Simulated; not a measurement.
# AlN (F-43m): optical mode 1 T2, doublet against strain, fitted and tested on a withheld row

System: AlN (F-43m), 1 N and 1 Al in the cell. From the study “AlN (F-43m): modes against uniaxial strain along [001]”.

Method: DFT PBE, scalar-relativistic, plane waves, PAW; PAW set soft_1. Settings shared by all rows: cutoff 420 eV. These are harmonic frequencies at zero temperature: anharmonic shifts, linewidths and thermal expansion are left out. Only the zone centre was solved, so an instability at another wavevector cannot show here.

Without the LO-TO term; optical modes are counted from below at rest and tracked from member to member by their patterns, and modes that stay within 0.3 cm⁻¹ of each other stand once; labels, where given, are those at rest; the edges not held and the atoms are relaxed in each cell.

Computed values, one withheld:

```csv
strain (%),"optical mode 1 T2, doublet (cm⁻¹)"
-4,651.73
-3,648.22
-2,644.31
-1,640.03
0,?
1,630.33
2,624.95
3,619.22
4,613.16
```

Choose a law, fit it, and give the withheld optical mode 1 T2, doublet (strain = 0 %).

**Law.** A mode that keeps its pattern shifts smoothly with strain, linearly at first; a cubic holds the slope and its change. In symbols, ω = c0 + c1 x + c2 x² + c3 x³, x in %, with optical mode 1 T2, doublet in cm⁻¹.

**Fit.** Least squares on 8 rows gives c0 = 635.361, c1 = -4.8482, c2 = -0.18227 and c3 = 0.0016835.

```csv
strain (%),computed,fit,computed − fit
-4,651.73,651.730,0.000
-3,648.22,648.220,0.000
-2,644.31,644.315,-0.005
-1,640.03,640.025,0.005
1,630.33,630.332,-0.002
2,624.95,624.949,0.001
3,619.22,619.221,-0.001
4,613.16,613.160,0.000
```

At zero strain the mode shifts by -4.85 cm⁻¹, or -0.763 %, for each percent of strain.

**Prediction.** At strain = 0 % the law predicts 635.361 cm⁻¹. The computed value is 635.36 cm⁻¹, within one unit of its last digit of the prediction. The row lies between fitted rows, so this is an interpolation. The miss is of the size of the rounding of the printed values.

Measured cost of this study's runs, whether or not they are used above (PBE, AlN, 2 atoms, cutoff 420 eV), all on 4 threads of Arm Neoverse V2, shared host:

| run | k-mesh | runs | wall time |
| --- | --- | --- | --- |
| cell relaxation | 10×10×10 | 1 | 2.1 s |
| cell relaxation | 12×12×12 | 9 | 0.98 to 4.4 s each |
| DFPT phonons | 12×12×12 | 9 | 4.7 to 27 s each |

[Logs are printed without paths, hosts, clocks, repeated set-up lines and the standing remarks that a program may print on its own settings, such as how far it seeks lower states.]

[Hosts, paths, dates, database ids (printed as entryN), source tags and the programs' standing remarks are cut or masked in the printed files.]
